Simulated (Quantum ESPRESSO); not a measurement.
## TiClO: energy over the lowest, no spin polarisation against volume, fitted and tested on a withheld row

The database entry behind the starting cell differs from later determinations by our own check (old inner coordinates), so it need not match the best structure at ambient conditions.

System: TiClO, 2 Ti, 2 Cl and 2 O in the cell, space group Pmmn. From the study “TiClO: magnetism against volume”.

Method: PBE with U = 3 eV on Ti d; plane waves with GBRV 1.5 PBE potentials (Quantum ESPRESSO 7.5). Settings shared by all rows: cutoff 544.23 eV, 6×6×6 k-mesh, fermi-dirac occupations, smearing width 0.05 eV. Dashes mark runs that did not finish or were not started for lack of time.

Computed values, one withheld:

| volume (factor) | energy over the lowest, no spin polarisation (meV an atom) |
| --- | --- |
| 0.92 | 370.8 |
| 0.96 | ? |
| 1 | 280.4 |
| 1.04 | 268.5 |
| 1.08 | 273.4 |

Choose a law, fit it, and give the withheld energy over the lowest, no spin polarisation (volume = 0.96 factor).

**Law.** Energy against volume follows the Birch–Murnaghan form, which is a polynomial in the Eulerian strain: second order (which fixes B′ at 4), a parabola in t = (V/1)^(−2/3) − 1. In symbols, E = c0 + c1 t + c2 t², with energy over the lowest, no spin polarisation in meV an atom.

**Fit.** Least squares on 4 rows gives c0 = 280.448, c1 = 812.417 and c2 = 13437.2.

| volume (factor) | t | computed | fit | computed − fit |
| --- | --- | --- | --- | --- |
| 0.92 | 0.057162 | 370.8 | 370.79 | 0.01 |
| 1 | 0 | 280.4 | 280.45 | -0.05 |
| 1.04 | -0.025808 | 268.5 | 268.43 | 0.07 |
| 1.08 | -0.050013 | 273.4 | 273.43 | -0.03 |

The slope vanishes at t = -0.03023, so the minimum lies at V = 1 × (1 + t)^(−3/2) = 1.047. That is the minimum of this magnetic state alone.

Shape and fractional positions are held, so this modulus can lie above that of a cell free to relax.

**Prediction.** At volume = 0.96 factor, t = 0.027588, so the law predicts 313.09 meV an atom. The computed value is 313.0 meV an atom, 0.09 below the prediction. The row lies between fitted rows, so this is an interpolation.

Wall times in the study that this comes from, which may hold more runs than are used here (Quantum ESPRESSO's pw.x, TiClO, 6 atoms, k-mesh 6×6×6, cutoff 544.2 eV), all on 2 MPI ranks of AMD EPYC 9R45 (Zen 5), shared host:

| run | level | runs | wall time |
| --- | --- | --- | --- |
| SCF | PBE+U, spin-polarised | 6 | 69 s to 2.1 min each |
| SCF (not converged) | PBE+U, spin-polarised | 4 | 7.9 to 9.8 min each |
| SCF | PBE+U | 5 | 35 to 42 s each |

[Hosts, paths, dates, database ids (printed as entryN), source tags and the programs' standing remarks are cut or masked in the printed files.]

[Where a cell is said to come from a database of computed structures, the database is the Materials Project.]
